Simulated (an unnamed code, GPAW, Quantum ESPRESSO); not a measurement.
# Angle-resolved view of the (001) face of LiPb (6-atom slab), part 8 of 8

Wanted: the bands by layer, the work function or ionisation potential, and valence spectra of the (001) face of LiPb (6-atom slab).

unnamed code, Quantum ESPRESSO 7.5 and GPAW 26.7.0; DFT, PBEsol, plane-wave PAW, default files, scalar-relativistic (the session's first sound run).

So far, work function, upper face (eV): step 2 (relaxation, PBEsol) 3.96; step 3 (bands by layer, PBEsol) 4.04; step 4 (with spin–orbit coupling, PBEsol spin-orbit) 4.06; step 6 (Quantum ESPRESSO: planar potential) 4.04; step 9 (the same cell in GPAW, PBEsol, GPAW) 4.06.

**10. GPAW with atomic orbitals**

This step: DFT, PBEsol, PAW datasets of GPAW, numerical atomic orbitals (LCAO), scalar-relativistic (GPAW 26.7.0).

An atomic-orbital basis pays off in large cells; this run shows what it costs in accuracy.

run.py

```python
import json
import numpy as np
from ase import Atoms
from ase.parallel import paropen
from gpaw import GPAW, PW, FermiDirac, Mixer, MixerDif, setup_paths

setup_paths.insert(0, '.')
atoms = Atoms(['Pb', 'Li', 'Pb', 'Li', 'Pb', 'Li'],
              cell=[[3.541843, 0.0, 0.0], [0.0, 3.541843, 0.0], [0.0, 0.0, 24.854607]],
              scaled_positions=[[1.0, 1.0, 0.667338], [0.5, 0.5, 0.598824], [1.0, 1.0, 0.534314], [0.5, 0.5, 0.463818], [1.0, 1.0, 0.393123], [0.5, 0.5, 0.321872]],
              pbc=(True, True, False))
params = dict(mode='lcao',
              xc='PBEsol',
              kpts={'size': (10, 10, 1), 'gamma': True},
              occupations=FermiDirac(0.05),
              nbands=-10,
              maxiter=200,
              txt='gs.txt',
              basis='dzp',
              h=0.2,
              mixer=Mixer(0.05, 8, 80),
              poissonsolver={'dipolelayer': 'xy'})
atoms.calc = calc = GPAW(**params)
atoms.get_potential_energy()
ef = calc.get_fermi_level()
nk, ns = len(calc.get_ibz_k_points()), calc.get_number_of_spins()
out = dict(free=atoms.get_potential_energy(force_consistent=True), ef=ef, nel=calc.get_number_of_electrons(), cell=atoms.cell[:], frac=atoms.get_scaled_positions(wrap=False),
           eig=[[calc.get_eigenvalues(k, s) for k in range(nk)] for s in range(ns)], forces=atoms.get_forces(apply_constraint=False))
out['v'] = calc.get_electrostatic_potential().mean(axis=(0, 1))
out['site_potential'] = calc.get_atomic_electrostatic_potentials()
dos = calc.dos(shift_fermi_level=False)
e = ef + np.arange(-30, 12, 0.05)
out['e'], out['dos'] = e - ef, dos.raw_dos(e, width=0.15)
kpts = [[0.5, 0.5, 0.0], [0.475, 0.475, 0.0], [0.45, 0.45, 0.0], [0.425, 0.425, 0.0], ..., [0.5, 0.464286, 0.0]]  # list cut here
bands = calc.fixed_density(kpts=kpts, symmetry='off', txt='bands.txt')
out['band_e'] = [[bands.get_eigenvalues(k, s) for k in range(len(kpts))] for s in range(ns)]
bands.write('bands.gpw', mode='all')
with paropen('out.json', 'w') as f:
    json.dump(out, f, default=lambda a: a.tolist())
```

Launch:

```sh
> gpaw-setup -f PBEsol Pb > setup.log
> gpaw-setup -f PBEsol Li > setup.log
> OMP_NUM_THREADS=1 mpirun -n 4 gpaw python run.py > run.log
```

Numbers of over 12 decimals in the logs are rounded to 6 here.

The program printed:

```text
__  _  _
 | _ |_)|_||  |
 |__||  | ||/\| - 26.7.0

units:  Angstrom and eV
cores:  4
OpenMP: True

Versions:

Paths:

Git-hashes:

OMP_NUM_THREADS: 1

Environment variables:
  GPAW_CPUPY:          False
  GPAW_DEBUG:          False
  GPAW_MPI_BACKEND:    cgpaw
  GPAW_MPI_OPTIONS:    None
  GPAW_NO_C_EXTENSION: False
  GPAW_NO_GPU_MPI:     False
  GPAW_TRACE:          False
  GPAW_USE_GPUS:       False

Input parameters:
  mode=LCAO(),
  basis={'default': 'dzp'},
  h=0.2,
  kpts=MonkhorstPack(size=(10, 10, 1), gamma=True),
  maxiter=200,
  mixer=Pulay(name='pulay', nmaxold=8, beta=0.05, weight=80, sigma=0.015, g_ss=None),
  nbands=-10,
  occupations=Occupations(name='fermi-dirac', width=0.05, fixmagmom=False),
  poissonsolver=PoissonSolver(dipolelayer='xy'),
  xc=XC(name='PBEsol')
   .--------.
  /|        |
 * |        |
 | |        |
 | |        |
 | |        |
 | |        |
 | |        |
 | |        |
 | |        |
 | |        |
 | |        |
 Pb|        |
 | |   Li   |
 | |        |
[...]
Pb|        |
[...]
| |   Li   |
[...]
Pb|        |
 | |   Li   |
[...]
| .--------.
 |/        /
 *--------*

Atoms  # Å, Bohr magnetons
|   | symbol |        x |        y |         z |    initial magnetic moments |
|---|--------|----------|----------|-----------|-----------------------------|
| 0 |     Pb | 3.541843 | 3.541843 | 16.586424 | ( 0.0000,  0.0000,  0.0000) |
| 1 |     Li | 1.770922 | 1.770922 | 14.883535 | ( 0.0000,  0.0000,  0.0000) |
| 2 |     Pb | 3.541843 | 3.541843 | 13.280164 | ( 0.0000,  0.0000,  0.0000) |
| 3 |     Li | 1.770922 | 1.770922 | 11.528014 | ( 0.0000,  0.0000,  0.0000) |
| 4 |     Pb | 3.541843 | 3.541843 |  9.770918 | ( 0.0000,  0.0000,  0.0000) |
| 5 |     Li | 1.770922 | 1.770922 |  8.000002 | ( 0.0000,  0.0000,  0.0000) |

Unit cell  # Å
| periodic |        x |        y |         z |   lengths |    angles |
|----------|----------|----------|-----------|-----------|-----------|
|      yes | 3.541843 | 0.000000 |  0.000000 |  3.541843 | 90.000000 |
|      yes | 0.000000 | 3.541843 |  0.000000 |  3.541843 | 90.000000 |
|       no | 0.000000 | 0.000000 | 24.854607 | 24.854607 | 90.000000 |

Number of symmetries: 8
Symmetry operations  # r_c * U_cc + t_c -> r_c
|   | kind |            matrix            |
|---|------|------------------------------|
| 0 |  E   |  1, 0, 0,  0, 1, 0,  0, 0, 1 |
| 1 |  σ   |  1, 0, 0,  0,-1, 0,  0, 0, 1 |
| 2 |  σ   |  0, 1, 0,  1, 0, 0,  0, 0, 1 |
| 3 |  C4  |  0, 1, 0, -1, 0, 0,  0, 0, 1 |
| 4 |  C4  |  0,-1, 0,  1, 0, 0,  0, 0, 1 |
| 5 |  σ   |  0,-1, 0, -1, 0, 0,  0, 0, 1 |
| 6 |  σ   | -1, 0, 0,  0, 1, 0,  0, 0, 1 |
| 7 |  C2  | -1, 0, 0,  0,-1, 0,  0, 0, 1 |

BZ-sampling:
  Number of BZ points: 100
  Number of IBZ points: 21

  Monkhorst-Pack size: [10, 10, 1]
  Monkhorst-Pack shift: [0.05, 0.05, 0.0]

K-points  # in reciprocal-cell coordinates
|     |                                coordinates |     weight |
|-----|--------------------------------------------|------------|
|   0 | (  0.00000000,   0.00000000,   0.00000000) | 0.01000000 |
|   1 | (  0.10000000,   0.00000000,   0.00000000) | 0.04000000 |
|   2 | (  0.10000000,   0.10000000,   0.00000000) | 0.04000000 |
|   3 | (  0.20000000,   0.00000000,   0.00000000) | 0.04000000 |
|   4 | (  0.20000000,   0.10000000,   0.00000000) | 0.08000000 |
|   5 | (  0.20000000,   0.20000000,   0.00000000) | 0.04000000 |
|   6 | (  0.30000000,   0.00000000,   0.00000000) | 0.04000000 |
|   7 | (  0.30000000,   0.10000000,   0.00000000) | 0.08000000 |
|   8 | (  0.30000000,   0.20000000,   0.00000000) | 0.08000000 |
|   9 | (  0.30000000,   0.30000000,   0.00000000) | 0.04000000 |
| ... |                                            |            |
[...]
basis functions: 84
Spin-components: 1 (collinear spins)
Bands:           32
Projectors:      33
Spin-degeneracy: 2
Datatype:        <class 'complex'>

  Storage: CPU
  Wave functions: 903_168 bytes (225_792 per core)

Parallelization:
  kpt:    4
  domain: 1
  band:   1

Density:
  Valence electrons: 45.0
  Components: 1
  Grid points: [ 16  16 124]
  Charge: 0.0  # |e|

Potential:
  Grid points: [ 16  16 124]

species:
  Pb:
    name:    Lead
    Z:       82.0
    valence: 14
    core:    68
    charge:  0.0  # [|e|]
    compensation charges:
      type: gauss
      rc: 0.38  # [Å]
      lmax: 2
    cutoffs:
      filter: 2.36  # [Å]
      core: 2.43  # [Å]
    projectors
    | kind |    occ | energy [eV] | rcut [Å] |
    |------|--------|-------------|----------|
    |   6s |  2.000 |     -12.024 |    1.259 |
    |   6p |  2.000 |      -3.525 |    1.275 |
    |   5d | 10.000 |     -21.194 |    1.217 |
    |    s |        |      15.187 |    1.259 |
    |    p |        |      23.686 |    1.275 |
    |    d |        |       6.017 |    1.217 |

    LCAO basis set for Pb:
      Name: dzp
      File: Pb.dzp.basis.gz
      Number of radial functions: 7
      Number of spherical harmonics: 23
        l=0, rc=6.8438 Bohr: 6s-sz confined orbital
        l=1, rc=9.8125 Bohr: 6p-sz confined orbital
        l=2, rc=4.5156 Bohr: 5d-sz confined orbital
        l=0, rc=3.9062 Bohr: 6s-dz split-valence wave
[...]
basis functions: 84
Spin-components: 1 (collinear spins)
Bands:           32
Projectors:      33
Spin-degeneracy: 2
Datatype:        <class 'complex'>

  Storage: CPU
  Wave functions: 903_168 bytes (225_792 per core)

Parallelization:
  kpt:    4
  domain: 1
  band:   1

Density:
  Valence electrons: 45.0
  Components: 1
  Grid points: [ 16  16 124]
  Charge: 0.0  # |e|

Potential:
  Grid points: [ 16  16 124]

species:
  Pb:
    name:    Lead
    Z:       82.0
    valence: 14
    core:    68
    charge:  0.0  # [|e|]
    compensation charges:
      type: gauss
      rc: 0.38  # [Å]
      lmax: 2
    cutoffs:
      filter: 2.36  # [Å]
      core: 2.43  # [Å]
    projectors
    | kind |    occ | energy [eV] | rcut [Å] |
    |------|--------|-------------|----------|
    |   6s |  2.000 |     -12.024 |    1.259 |
    |   6p |  2.000 |      -3.525 |    1.275 |
    |   5d | 10.000 |     -21.194 |    1.217 |
    |    s |        |      15.187 |    1.259 |
    |    p |        |      23.686 |    1.275 |
    |    d |        |       6.017 |    1.217 |

    LCAO basis set for Pb:
      Name: dzp
      File: Pb.dzp.basis.gz
      Number of radial functions: 7
      Number of spherical harmonics: 23
        l=0, rc=6.8438 Bohr: 6s-sz confined orbital
        l=1, rc=9.8125 Bohr: 6p-sz confined orbital
        l=2, rc=4.5156 Bohr: 5d-sz confined orbital
        l=0, rc=3.9062 Bohr: 6s-dz split-valence wave
        l=1, rc=5.8750 Bohr: 6p-dz split-valence wave
        l=2, rc=2.7969 Bohr: 5d-dz split-valence wave
        l=2, rc=9.8125 Bohr: d-type Gaussian polarization
      Number of RI-basis functions 0

  Li:
    name:    Lithium
    Z:       3.0
    valence: 1
    core:    2
    charge:  0.0  # [|e|]
    compensation charges:
      type: gauss
      rc: 0.33  # [Å]
      lmax: 2
    cutoffs:
      filter: 1.91  # [Å]
      core: 2.55  # [Å]
    projectors
    | kind |    occ | energy [eV] | rcut [Å] |
    |------|--------|-------------|----------|
    |   2s |  1.000 |      -2.822 |    1.058 |
    |   2p |  0.000 |      -1.056 |    1.058 |
    |    s |        |      24.389 |    1.058 |
    |    p |        |      26.155 |    1.058 |
    |    d |        |       0.000 |    1.058 |

    LCAO basis set for Li:
      Name: dzp
      File: Li.dzp.basis.gz
      Number of radial functions: 3
      Number of spherical harmonics: 5
        l=0, rc=10.8906 Bohr: 2s-sz confined orbital
        l=0, rc=6.6719 Bohr: 2s-dz split-valence wave
        l=1, rc=10.8906 Bohr: p-type Gaussian polarization
      Number of RI-basis functions 0

Reference energy: -1701972.090401  # eV

eigensolver:
  <gpaw.new.lcao.eigensolver.LCAOEigensolver object at 0x4c2fa460b140>
density mixing:
  Pulay-Mixer
  Linear mixing parameters: 0.05
  Old densities: 8
  Fourier metric: weight=80, sigma=0.015

occupation numbers:
  Fermi-Dirac:
    width: 0.0500  # eV

FastPoissonSolver using
    Stencil: 6*3+1=19 point O(h^6) finite-difference Laplacian
    FFT axes: [np.int64(0), np.int64(1)]
    FST axes: [np.int64(2)]

Dipole correction along z-axis
xc functional:
  name: PBEsol with 2 nearest neighbor stencil
interpolation: tri-quintic # 5. degree polynomial

convergence criteria:
- Maximum [total energy] change in last 3 cyles: 0.0005 eV / valence electron
- Maximum integral of absolute [dens]ity change: 0.0001 electrons / valence electron
- Maximum integral of absolute [eigenst]ate change: 4e-08 eV^2 / valence electron
maximum number of iterations: 200

SCF iterations
|iter     |      energy | eigst |  dens |
|---------|-------------|-------|-------|
|iter:   1|  -18.653418 |      c|       |
|iter:   2|  -18.415976 |      c| -1.32 |
|iter:   3|  -18.261327 |      c| -1.35 |
|iter:   4|  -18.022225 |      c| -1.40 |
|iter:   5|  -17.892556 |      c| -1.53 |
|iter:   6|  -17.794564 |      c| -1.73 |
|iter:   7|  -17.791903 |      c| -2.01 |
|iter:   8|  -17.794513c|      c| -2.07 |
|iter:   9|  -17.789167c|      c| -2.18 |
|iter:  10|  -17.788109c|      c| -2.40 |
|iter:  11|  -17.787862c|      c| -2.60 |
|iter:  12|  -17.787669c|      c| -2.85 |
|iter:  13|  -17.787674c|      c| -3.29 |
|iter:  14|  -17.787650c|      c| -3.76 |
|iter:  15|  -17.787651c|      c| -4.08c|

Converged in 15 steps
Energy contributions relative to reference atoms: (reference = -1701972.090401)

Energy contributions:
  Kinetic:           0.598338
  Coulomb:           0.249584
  Zero:              0.302876
  External:          0.000000
  Xc:              -18.928457
  Entropy:          -0.019985
  Spinorbit:         0.000000
  ----------------------------
  Free energy:     -17.797644
  Extrapolated:    -17.787651

dipole moment: (-45.041477, -45.041477, -0.120103)  # |e|*Ang

Fermi level: -3.124
Eigenvalues  # (at kpt = [0.000, 0.000, 0.000])
| band index |      eig [eV] | occ [0-2] |
|------------|---------------|-----------|
|          0 |       -19.965 |     2.000 |
|        ... |               |           |
|         12 |       -19.695 |     2.000 |
|         13 |       -19.695 |     2.000 |
|         14 |       -19.655 |     2.000 |
|         15 |       -13.489 |     2.000 |
|         16 |       -12.851 |     2.000 |
|         17 |       -12.032 |     2.000 |
|         18 |        -6.444 |     2.000 |
|         19 |        -4.816 |     2.000 |
|         20 |        -2.937 |     0.046 |
[...]
|         24 |         0.377 |     0.000 |
|         25 |         0.377 |     0.000 |
|         26 |         1.708 |     0.000 |
|         27 |         1.708 |     0.000 |
|        ... |               |           |
|         31 |         4.342 |     0.000 |

No gap
No difference between direct/indirect transitions
vacuum-level: 0.000  # V
Workfunctions: 3.991, 2.258 eV (top, bottom)

Forces  # eV/Ang
|       x |       y |        z |
|---------|---------|----------|
| 0.00000 | 0.00000 |  0.11983 |  # Pb   0
| 0.00000 | 0.00000 |  0.01063 |  # Li   1
| 0.00000 | 0.00000 | -0.17177 |  # Pb   2
| 0.00000 | 0.00000 |  0.06838 |  # Li   3
| 0.00000 | 0.00000 | -0.32042 |  # Pb   4
| 0.00000 | 0.00000 |  0.30717 |  # Li   5

```

This step gave:

| Quantity | Value |
| --- | --- |
| free energy | -17.80 eV |
| Fermi energy | -3.124 eV |
| work function, upper face | 3.991 eV |
| work function, lower face | 2.258 eV |
| DOS at the Fermi level | 2.507 states/eV/cell |

A(k,E), total over k along the path and E. Zero: Fermi level.

Ten even steps from '0' (0.0 eV⁻¹) to '9' (4.4 eV⁻¹), each cell a mean:
```
830021017547643331000014551038
231002133794356300033333310132
003000555531113301300000234200
000312469500001243000000224000
000155467431114730000001341200
432566761012221330013333122244
789428830000000033320000013457
112685432000000045200000016632
137785002331112343200000344431
753543100012221003233344431457
466200320000000002755443123244
420000013200000232331112332434
000000000133333200033443332000
000000000000000000013443100000
000000000000000000000000000000
000000000000000000000000000000
000000000000000000000000000000
320000000000000000000000000023
123000000000000000000000001321
431310000000000000000000132134
323222000000000000001223312323
123322200000000000132210232321
```
Columns: k along the path (Å⁻¹) from 0 to 3.03; rows upwards: E (eV) from -7.7 to 2.55.

Peaks of A(k,E) at the labelled points: for each region the eleven nearest the zero at most, each over 6 % of that point's highest, and the highest may be left out; weight and spread sum the levels within three half widths or 0.3 eV, so near peaks share levels. Peaks of the spectral function, the first 40 of 85 rows:

| point | weight on | E (eV) | A (1/eV) | weight near the peak | rms spread of levels (eV) |
| --- | --- | --- | --- | --- | --- |
| M | total | -7.18 | 3.997 | 1 | 0 |
| M | total | -6.54 | 4.078 | 1 | 0 |
| M | total | -5.74 | 4.03 | 1 | 0 |
| M | total | -2.58 | 8.02 | 2 | 0 |
| M | total | -1.76 | 8.065 | 2 | 0 |
| M | total | -0.58 | 8.018 | 2 | 0 |
| M | total | 0.12 | 4.066 | 1 | 0 |
| M | total | 2.2 | 4.755 | 2 | 0.1 |
| M | total | 2.4 | 5.229 | 3 | 0.158 |
| M | total | 2.58 | 4.892 | 2 | 0.093 |
| M | top | -7.18 | 1.372 | 0.344 | 0 |
| M | top | -6.54 | 1.255 | 0.306 | 0 |
| M | top | -5.74 | 1.854 | 0.462 | 0 |
| M | top | -2.58 | 2.036 | 0.505 | 0 |
| M | top | -1.76 | 2.459 | 0.608 | 0 |
| M | top | -0.58 | 4.662 | 1.17 | 0 |
| M | top | 0.12 | 1.565 | 0.381 | 0 |
| M | top | 2.2 | 1.725 | 0.497 | 0.076 |
| M | top | 2.58 | 0.529 | 0.178 | 0.093 |
| M | middle | -7.2 | 2.079 | 0.527 | 0 |
| M | middle | -6.54 | 0.427 | 0.095 | 0 |
| M | middle | -5.74 | 1.552 | 0.388 | 0 |
| M | middle | -2.58 | 4.409 | 1.109 | 0 |
| M | middle | -1.76 | 1.233 | 0.296 | 0 |
| M | middle | -0.58 | 2.482 | 0.618 | 0 |
| M | middle | 0.12 | 1.641 | 0.407 | 0 |
| M | middle | 2.22 | 1.275 | 0.779 | 0.089 |
| M | middle | 2.4 | 2.671 | 1.234 | 0.136 |
| M | middle | 2.58 | 2.244 | 1.02 | 0.092 |
| M | bottom | -7.18 | 0.546 | 0.129 | 0 |
| M | bottom | -6.54 | 2.396 | 0.599 | 0 |
| M | bottom | -5.74 | 0.624 | 0.15 | 0 |
| M | bottom | -2.58 | 1.575 | 0.386 | 0 |
| M | bottom | -1.76 | 4.373 | 1.096 | 0 |
| M | bottom | -0.58 | 0.875 | 0.212 | 0 |
| M | bottom | 0.12 | 0.86 | 0.212 | 0 |
| M | bottom | 2.2 | 1.774 | 0.724 | 0.1 |
| M | bottom | 2.4 | 1.906 | 1.176 | 0.161 |
| M | bottom | 2.58 | 2.12 | 0.802 | 0.092 |
| Γ | total | -3.32 | 3.994 | 1 | 0 |

From the Fermi level. The planar mean, electrostatic potential by z:

| z (Å) | planar mean, electrostatic potential (eV) |
| --- | --- |
| 0 | 3.12 |
| 1 | 2.26 |
| 2 | 2.26 |
| 3 | 2.26 |
| 4 | 2.26 |
| 5 | 2.25 |
| 6 | 2.12 |
| 7 | 1.25 |
| 8 | -1.57 |
| 9 | -3.31 |
| 10 | -15.1 |
| 11 | -0.653 |
| 12 | -0.648 |
| 13 | -13.9 |
| 14 | -4.43 |
| 15 | -1.44 |
| 16 | -6.63 |
| 17 | -9.97 |
| 18 | 2.90 |
| 19 | 3.93 |
| 20 | 3.99 |
| 21 | 3.99 |
| 22 | 3.99 |
| 23 | 3.99 |
| 24 | 3.99 |

The DOS has structure finer than the step of the table below, so its rows give means over 0.5 eV, whole bins alone (the curve runs from -18.2 to 3.35 eV). Peaks (eV: height): -16.65: 89.9.

DOS against E, zero at the Fermi level; means over each step:

| E (eV) | DOS (states/eV/cell) |
| --- | --- |
| -17.5 | 2.0e-4 |
| -17.0 | 14.1 |
| -16.5 | 45.8 |
| -16.0 | 0.121 |
| -15.5 | 0 |
| -15.0 | 0 |
| -14.5 | 0 |
| -14.0 | 0 |
| -13.5 | 0 |
| -13.0 | 0 |
| -12.5 | 0 |
| -12.0 | 0 |
| -11.5 | 0 |
| -11.0 | 0 |
| -10.5 | 0.161 |
| -10.0 | 0.695 |
| -9.5 | 1.30 |
| -9.0 | 1.93 |
| -8.5 | 2.20 |
| -8.0 | 2.02 |
| -7.5 | 1.71 |
| -7.0 | 1.13 |
| -6.5 | 0.547 |
| -6.0 | 0.282 |
| -5.5 | 0.0262 |
| -5.0 | 0 |
| -4.5 | 0 |
| -4.0 | 0.135 |
| -3.5 | 0.774 |
| -3.0 | 1.91 |
| -2.5 | 2.36 |
| -2.0 | 3.19 |
| -1.5 | 2.97 |
| -1.0 | 2.50 |
| -0.5 | 2.79 |
| 0.0 | 2.66 |
| 0.5 | 2.10 |
| 1.0 | 2.20 |
| 1.5 | 2.26 |
| 2.0 | 2.74 |
| 2.5 | 2.73 |
| 3.0 | 3.07 |

Levels are drawn here with a half width of 0.08 eV, so heights of A(k,E) don't compare between steps with other widths.

**11. Cross-check between programs**

Each program ran the same cell and functional with its own potentials and basis. Levels are from each run's zero of energy. The LCAO run uses a double-zeta polarised basis, which isn't converged: its levels can miss those of plane waves by tenths of an eV or more, filled ones included.

| quantity | unnamed code | QE | GPAW | GPAW LCAO |
| --- | --- | --- | --- | --- |
| work function, upper face (eV) | 4.04 | 4.04 | 4.06 | 3.99 |
| level at M (eV) | -1.73 | -1.73 | -1.74 | -1.76 |
| level at M (eV) | -0.59 | -0.59 | -0.60 | -0.59 |
| level at M (eV) | 0.14 | 0.14 | 0.13 | 0.13 |
| level at M (eV) | 2.19 | 2.19 | 2.19 | 2.20 |
| level at Γ (eV) | -1.66 | -1.66 | -1.66 | -1.69 |
| level at Γ (eV) | 0.15 | 0.15 | 0.15 | 0.19 |
| level at Γ (eV) | 1.50 | 1.49 | 1.50 | 1.71 |
| level at Γ (eV) | 2.46 | 2.46 | 2.45 | 2.58 |
| level at X (eV) | -2.00 | -2.00 | -2.01 | -2.02 |
| level at X (eV) | -0.09 | -0.09 | -0.09 | -0.05 |
| level at X (eV) | 1.99 | 1.99 | 1.99 | 1.95 |
| level at X (eV) | 2.38 | 2.38 | 2.39 | - |

**12. Summary of results**

| Item | Value |
| --- | --- |
| work function | 4.04 eV (other face 2.54 eV) |

The Fermi level of the (001) face of LiPb (6-atom slab) lies 4.04 eV (other face 2.54 eV) below the vacuum. No level with weight over 0.3 between −3.0 and 3.0 eV at the labelled points has over 60 % of its weight in the top region and under 6 % in the middle, the test used here for a surface state; levels near these limits can still be surface states of a thicker slab. At 21.2 eV the valence spectrum has its highest listed peaks within 10.8 eV at 0.3 eV (Pb 6p), 1.5 eV (Pb 6p) and 1.9 eV (Pb 6p). At 1486.7 eV the valence spectrum has its highest listed peaks within 13 eV at 0.3 eV (Pb 6p), 1.9 eV (Pb 6p) and 8.4 eV (Pb 6s), and the deeper Pb 5d line at 16.6 eV is higher still (without the spin–orbit splitting that a measurement shows). The shell named is the one with most of the intensity, cross sections included, not always the one with most states there. With spin-orbit coupling on, the work function stays within 0.02 eV. The plane-wave programs agree on the work function, upper face to 0.03 eV. Over the 12 levels in this table, those of QE differ from the unnamed code's by 0.002 eV on average and 0.011 eV at most, matching each to the nearest level within 0.3 eV. Over the 12 levels in this table, those of GPAW differ from the unnamed code's by 0.005 eV on average and 0.012 eV at most, matching each to the nearest level within 0.3 eV. Over the 11 levels in this table, those of GPAW LCAO differ from the unnamed code's by 0.050 eV on average and 0.216 eV at most, matching each to the nearest level within 0.3 eV; 1 of 12 found no partner that near. Semilocal functionals put filled localised shells such as Pb 5d too near the top of the filled states. Small or evenly spaced maxima in the DOS and spectra can be ripples of the k-mesh or the slab's few quantum-well levels. The slab's own atoms span 8.6 Å, so bulk bands appear as a few quantum-well levels, and states of the two faces can mix.

[Logs are printed without paths, hosts, clocks, repeated set-up lines and the standing remarks that a program may print on its own settings, such as how far it seeks lower states.]

[Hosts, paths, dates, database ids (printed as entryN), source tags and the programs' standing remarks are cut or masked in the printed files.]

[Maps of the electrostatic potential energy from the unnamed code leave out the sawtooth potential of an applied field or a dipole correction, so their vacuum need not be flat; work functions include it.]
